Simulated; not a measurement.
## WS2 (layers cut from the bulk crystal): the gap up the ladder of methods

Aim: the gap of WS2 (layers cut from the bulk crystal) at several levels of theory on one structure, with the time that each takes.

Program: an electronic-structure code. Level of theory: density functionals, hybrids and G0W0, plane waves, PAW. Results are calculated unless marked as measured.

This is a report of a sequence of runs, with most program output left out.

**1. Starting point**

The cell holds 9 atoms: 6 S and 3 W. Cell: a = 3.156 Å, b = 3.156 Å, c = 53.800 Å, α = 90.0°, β = 90.0°, γ = 120.0°. It derives from WS2. Regions: layer 1, 3 atoms (2 S and 1 W); layer 2, 3 atoms (2 S and 1 W); layer 3, 3 atoms (2 S and 1 W). Vacuum lies along c.

The structure was relaxed with PBE-D3(BJ). The runs that relaxed it are not among those shown. Spin-orbit coupling is left out unless a step names it. The Coulomb interaction is cut off across the vacuum.

The logs state that the PAW files were generated under PBE.

**2. PBE on the 9×9×1 mesh**

Levels along a band path and on the mesh show where this functional puts the band edges.

This step: DFT, PBE, plane waves, PAW; PAW set soft_1.

input.yaml

```yaml
crystal:
  lattice:
    - [3.1561069924, 0.0, 0.0]
    - [-1.5780534962, 2.7332688324, 0.0]
    - [0.0, 0.0, 53.8]
  atoms:
    - { symbol: S, position: [0.6666666667, 0.3333333333, 0.3577893293] }
    - { symbol: W, position: [0.3333333333, 0.6666666667, 0.3870972833] }
    - { symbol: S, position: [0.6666666667, 0.3333333333, 0.4163693837] }
    - { symbol: S, position: [0.3333333333, 0.6666666667, 0.4707397701] }
    - { symbol: W, position: [0.6666666667, 0.3333333333, 0.5] }
    - { symbol: S, position: [0.3333333333, 0.6666666667, 0.5292602299] }
    - { symbol: S, position: [0.6666666667, 0.3333333333, 0.5836306163] }
    - { symbol: W, position: [0.3333333333, 0.6666666667, 0.6129027167] }
    - { symbol: S, position: [0.6666666667, 0.3333333333, 0.6422106707] }
  periodic: [true, true, false]
kpoints:
  mp_grid: { grid: [9, 9, 1] }
  band_path:
    path:
      - [0, 0, 0]
      - [0.5, 0, 0]
      - [0.3333333333333, 0.3333333333333, 0]
      - [0, 0, 0]
    npoints: 10
hamiltonian:
  xc: pbe
  pseudopotentials: { kind: paw, paw: { folder: soft_1 } }
scf:
  occupations: { method: fermi_dirac, width: 0.02 }
  n_extra_bands: 7
output:
  eigenvalues: true
  write_density: true
  write_potential: true
  elf: true
  volumetric_format: npy
```

Run with:

```bash
$ dft run input.yaml --threads 2 --pin off --max-ram 73728MiB --backend cuda --events-out ev --progress --plain --runs-dir out --devices 1 --max-vram 13GiB
```

Wall time 7 s (1 × NVIDIA H100 80GB HBM3 (shared by 6 runs) with 2 threads of AMD EPYC 7R13 (Zen 3), shared host); peak memory 1.1 GiB; 6.3 s of CPU time.

This step gave:

| Item | Value |
| --- | --- |
| filled bands | 39 |
| gap | 1.131 eV |
| valence top at | Γ |
| conduction bottom at | k = (0.167, 0.167, 0.000) |
| least direct gap | 1.853 eV |
| cell height | 53.8 Å |
| thickness between outer atoms | 15.30 Å |
| ionisation potential (top face) | 5.130 eV |
| electron affinity (top face) | 4.000 eV |

Over mesh and path the gap is 1.131 eV, from k = Γ to k = (0.167, 0.167, 0.000). The least direct gap found is 1.853 eV, at k = (0.333, 0.333, 0.000). On the 9×9×1 mesh alone the same run gives 1.233 eV, so that mesh misses an edge of PBE: 1.233 − 1.131 = +0.102 eV. The program's warnings for this run: xc potential rough in thin density.

**3. PBE+SOC on the 9×9×1 mesh**

This run has two-component orbitals with spin-orbit coupling.

This step: DFT, PBE with spin-orbit coupling, plane waves, PAW; PAW set soft_1.

input.yaml, as its differences from that of step 2:

```diff
@@ -20,18 +20,17 @@
     path:
-      - [0, 0, 0]
-      - [0.5, 0, 0]
-      - [0.3333333333333, 0.3333333333333, 0]
-      - [0, 0, 0]
-    npoints: 10
+      - [0.0, 0.0, 0.0]
+      - [0.5, 0.0, 0.0]
+      - [0.3333333333, 0.3333333333, 0.0]
+      - [0.1666666667, 0.1666666667, 0.0]
+    npoints: 1
 hamiltonian:
   xc: pbe
-  pseudopotentials: { kind: paw, paw: { folder: soft_1 } }
+  pseudopotentials: { kind: paw_fr, paw: { folder: soft_1 } }
 scf:
   occupations: { method: fermi_dirac, width: 0.02 }
-  n_extra_bands: 7
+  n_extra_bands: 14
+magnetization:
+  noncollinear: true
+  spin_orbit: true
 output:
   eigenvalues: true
-  write_density: true
-  write_potential: true
-  elf: true
-  volumetric_format: npy
```

Wall time 10 s (1 × NVIDIA H100 80GB HBM3 (shared by 6 runs) with 2 threads); peak memory 1.1 GiB; 11 s of CPU time.

This step gave:

| Quantity | Value |
| --- | --- |
| gap | 1.076 eV |
| valence top at | Γ |
| conduction bottom at | k = (0.167, 0.167, 0.000) |
| least direct gap | 1.644 eV |
| cell height | 53.8 Å |
| thickness between outer atoms | 15.30 Å |
| ionisation potential (top face) | 5.110 eV |
| electron affinity (top face) | 4.034 eV |

Over mesh and listed points the gap is 1.076 eV, from k = Γ to k = (0.167, 0.167, 0.000). The least direct gap found is 1.644 eV, at k = (0.333, 0.333, 0.000). On the 9×9×1 mesh alone the same run gives 1.177 eV, so that mesh misses an edge of PBE+SOC: 1.177 − 1.076 = +0.101 eV. PBE+SOC against PBE: 1.076 − 1.131 = −0.055 eV, with the same mesh, set of files (read in its fully relativistic form for the spin-orbit run) and cutoff, and both edges at the same k points. The spin-orbit run sees mesh and listed points alone, so its gap is an upper bound: the coupling can move an edge off these points, the more so as this crystal has no centre of inversion, and the change over the zone, its sign included where it is small, is not known.

**4. HSE06 on the 9×9×1 mesh**

HSE06 mixes in a quarter of exact exchange at short range.

This step: DFT, HSE06, plane waves, PAW; PAW set soft_1.

input.yaml, as its differences from that of step 3:

```diff
@@ -26,10 +26,7 @@
 hamiltonian:
-  xc: pbe
-  pseudopotentials: { kind: paw_fr, paw: { folder: soft_1 } }
+  xc: hse06
+  pseudopotentials: { kind: paw, paw: { folder: soft_1 } }
 scf:
-  occupations: { method: fermi_dirac, width: 0.02 }
-  n_extra_bands: 14
-magnetization:
-  noncollinear: true
-  spin_orbit: true
+  occupations: { method: fixed }
+  n_extra_bands: 7
 output:
```

Run time: 89 s. Hardware: 1 × NVIDIA H100 80GB HBM3 (shared by 6 runs) with 2 threads; peak memory 2.4 GiB; 2 min of CPU time.

This step gave:

```
gap                             : 1.672 eV
valence top at                  : Γ
conduction bottom at            : k = (0.167, 0.167, 0.000)
least direct gap                : 2.341 eV
ionisation potential (top face) : 5.513 eV
electron affinity (top face)    : 3.841 eV
exact-exchange fraction         : 0.25
```

Over mesh and listed points the gap is 1.672 eV, from k = Γ to k = (0.167, 0.167, 0.000). The least direct gap found is 2.341 eV, at k = (0.333, 0.333, 0.000). On the 9×9×1 mesh alone the same run gives 1.783 eV, so that mesh misses an edge of HSE06: 1.783 − 1.672 = +0.111 eV. HSE06 against PBE: 1.672 − 1.131 = +0.541 eV, with the same mesh, files and cutoff, and both edges at the same k points.

**5. G0W0@PBE, 9×9×1 mesh, 617 empty bands, screening to 70 eV, PAW set soft_1 files**

G0W0 replaces the xc potential by a self-energy built once from the orbitals of the start. Levels are corrected in the window of bands that the input names, at points of the mesh.

This step: G0W0 on PBE, plane waves, PAW; PAW set soft_1.

input.yaml, as its differences from that of step 4:

```diff
@@ -18,11 +18,4 @@
   mp_grid: { grid: [9, 9, 1] }
-  band_path:
-    path:
-      - [0.0, 0.0, 0.0]
-      - [0.5, 0.0, 0.0]
-      - [0.3333333333, 0.3333333333, 0.0]
-      - [0.1666666667, 0.1666666667, 0.0]
-    npoints: 1
 hamiltonian:
-  xc: hse06
+  xc: pbe
   pseudopotentials: { kind: paw, paw: { folder: soft_1 } }
@@ -30,4 +23,8 @@
   occupations: { method: fixed }
-  n_extra_bands: 7
-output:
-  eigenvalues: true
+  convergence: { dr2_threshold: 1.0e-10 }
+gw:
+  n_empty_bands: 617
+  ecut_chi: 70.0
+  qp_bands: [v3, c3]
+  qp_kpoints: band_edges
+  screening: { model: contour_deformation }
```

The job ended after 1.9 min (1 × NVIDIA H100 80GB HBM3 (shared by 6 runs) with 2 threads; peak memory 3.4 GiB).

This step gave:

| Property | Result |
| --- | --- |
| bands summed | 656 |
| plane waves in the screening matrix | 601 |
| G0W0 gap over the corrected points | 1.718 eV |
| k of the valence top | 0, 0, 0 |
| k of the conduction bottom | 0.1111, 0.2222, 0 |
| starting gap on the mesh | 1.233 eV |
| Z at the valence top | 0.7543 |
| Z at the conduction bottom | 0.7605 |
| least direct G0W0 gap over the corrected points | 2.436 eV |

Over 9 of 12 irreducible mesh points the G0W0 gap is 1.718 eV, from k = Γ to k = (0.111, 0.222, 0.000). The PBE gap of this run on the mesh is 1.233 eV. The two states that bound the G0W0 gap lie that far apart at the start, so the correction of the gap is 1.718 − 1.233 = +0.485 eV.

**6. Gap and time by level**

Each gap is the least one over the points named; times are wall times on shared hosts, not benchmarks. A G0W0 time includes the run's own self-consistent start. Runs with listed points see these and the mesh alone, so an edge that moves elsewhere is missed. Rows marked * are further runs, not shown as steps, whose inputs differ from the G0W0 step on the same start in the columns given; solver thresholds can differ too.

| level | mesh | files, cutoff | bands summed, screening | points | gap (eV) | valence top | conduction bottom | least direct gap (eV) | time |
| --- | --- | --- | --- | --- | --- | --- | --- | --- | --- |
| PBE | 9×9×1 | soft_1 PAW, 420 eV | - | mesh and path | 1.131 | Γ | (0.167, 0.167, 0.000) | 1.853 | 7 s |
| PBE+SOC | 9×9×1 | soft_1 PAW, 420 eV | - | mesh and listed points | 1.076 | Γ | (0.167, 0.167, 0.000) | 1.644 | 10 s |
| HSE06 | 9×9×1 | soft_1 PAW, 420 eV | - | mesh and listed points | 1.672 | Γ | (0.167, 0.167, 0.000) | 2.341 | 89 s |
| G0W0@PBE* | 9×9×1 | soft_1 PAW, 420 eV | 285, 38 eV | 9 of 12 irreducible mesh points | 1.670 | Γ | (0.111, 0.222, 0.000) | 2.460 | 56 s |
| G0W0@PBE | 9×9×1 | soft_1 PAW, 420 eV | 656, 70 eV | 9 of 12 irreducible mesh points | 1.718 | Γ | (0.111, 0.222, 0.000) | 2.436 | 1.9 min |

**7. What came out**

| Item | Value |
| --- | --- |
| PBE, over mesh and path | 1.131 eV |
| PBE+SOC, over mesh and listed points | 1.076 eV |
| HSE06, over mesh and listed points | 1.672 eV |
| G0W0@PBE (656 bands, 9×9×1), over 9 of 12 irreducible mesh points | 1.718 eV |
| known limits | finite bands, screening cutoff and k mesh; no spin-orbit coupling in G0W0; screening cutoff under 40 eV in some runs |

What this shows: The rows run from 1.076 eV (PBE+SOC) to 1.718 eV (G0W0@PBE (656 bands, 9×9×1)). They differ in bands and screening cutoff of G0W0 and the points over which the gap was sought as well as in level, so only pairs that share these are like for like. PBE+SOC against PBE: 1.076 − 1.131 = −0.055 eV, with the same mesh, set of files (read in its fully relativistic form for the spin-orbit run) and cutoff, and both edges at the same k points. The spin-orbit run sees mesh and listed points alone, so its gap is an upper bound: the coupling can move an edge off these points, the more so as this crystal has no centre of inversion, and the change over the zone, its sign included where it is small, is not known. HSE06 against PBE: 1.672 − 1.131 = +0.541 eV, with the same mesh, files and cutoff, and both edges at the same k points. G0W0@PBE (656 bands, 9×9×1) moves the gap of its own start on the mesh by 1.718 − 1.233 = +0.485 eV, between the same two levels. Over mesh and path, PBE puts the conduction bottom at k = (0.167, 0.167, 0.000), where no G0W0 correction was computed. The G0W0 gap over the whole zone is therefore not known from this run; at its settings it can only be equal to or under the 1.718 eV found, and no correction is carried over from another point. For the start itself the gap is 1.131 eV over mesh and path and 1.233 eV on the mesh of the G0W0 run. What spin-orbit coupling does to the G0W0 levels was not computed, so no sum with the G0W0 gap is formed. For G0W0@PBE: from 285 bands and 38 eV to 656 bands and 70 eV the gap moves by 1.718 − 1.670 = +0.048 eV; bands and screening cutoff rise together, so their parts are not told apart. Two runs can't test a law of convergence, so the limit is not known. The G0W0 runs are scalar-relativistic. No pair of G0W0 runs that differ in the mesh alone is shown (9×9×1 is a supercell whose nearest images lie 28 Å apart), so the error from the mesh is not known here. G0W0 is shown with one set of atomic data (soft_1 PAW), so the error from the files is not known here. A screening cutoff under 40 eV is crude: G0W0@PBE with 285 bands at 38 eV.

[Paths, hosts, dates, memory and timing lines, banners, echoed tables and standing remarks are left out of the program output.]

[Logs are printed without paths, hosts, clocks, repeated set-up lines and the standing remarks that a program may print on its own settings, such as how far it seeks lower states.]

[Runs of the session that timed out or met a known fault of the program may be left out.]

[Cells called generated may have been cut or substituted from an entry of the Crystallography Open Database or the Materials Project.]

[Hosts, paths, dates, database ids (printed as entryN), source tags and the programs' standing remarks are cut or masked in the printed files.]
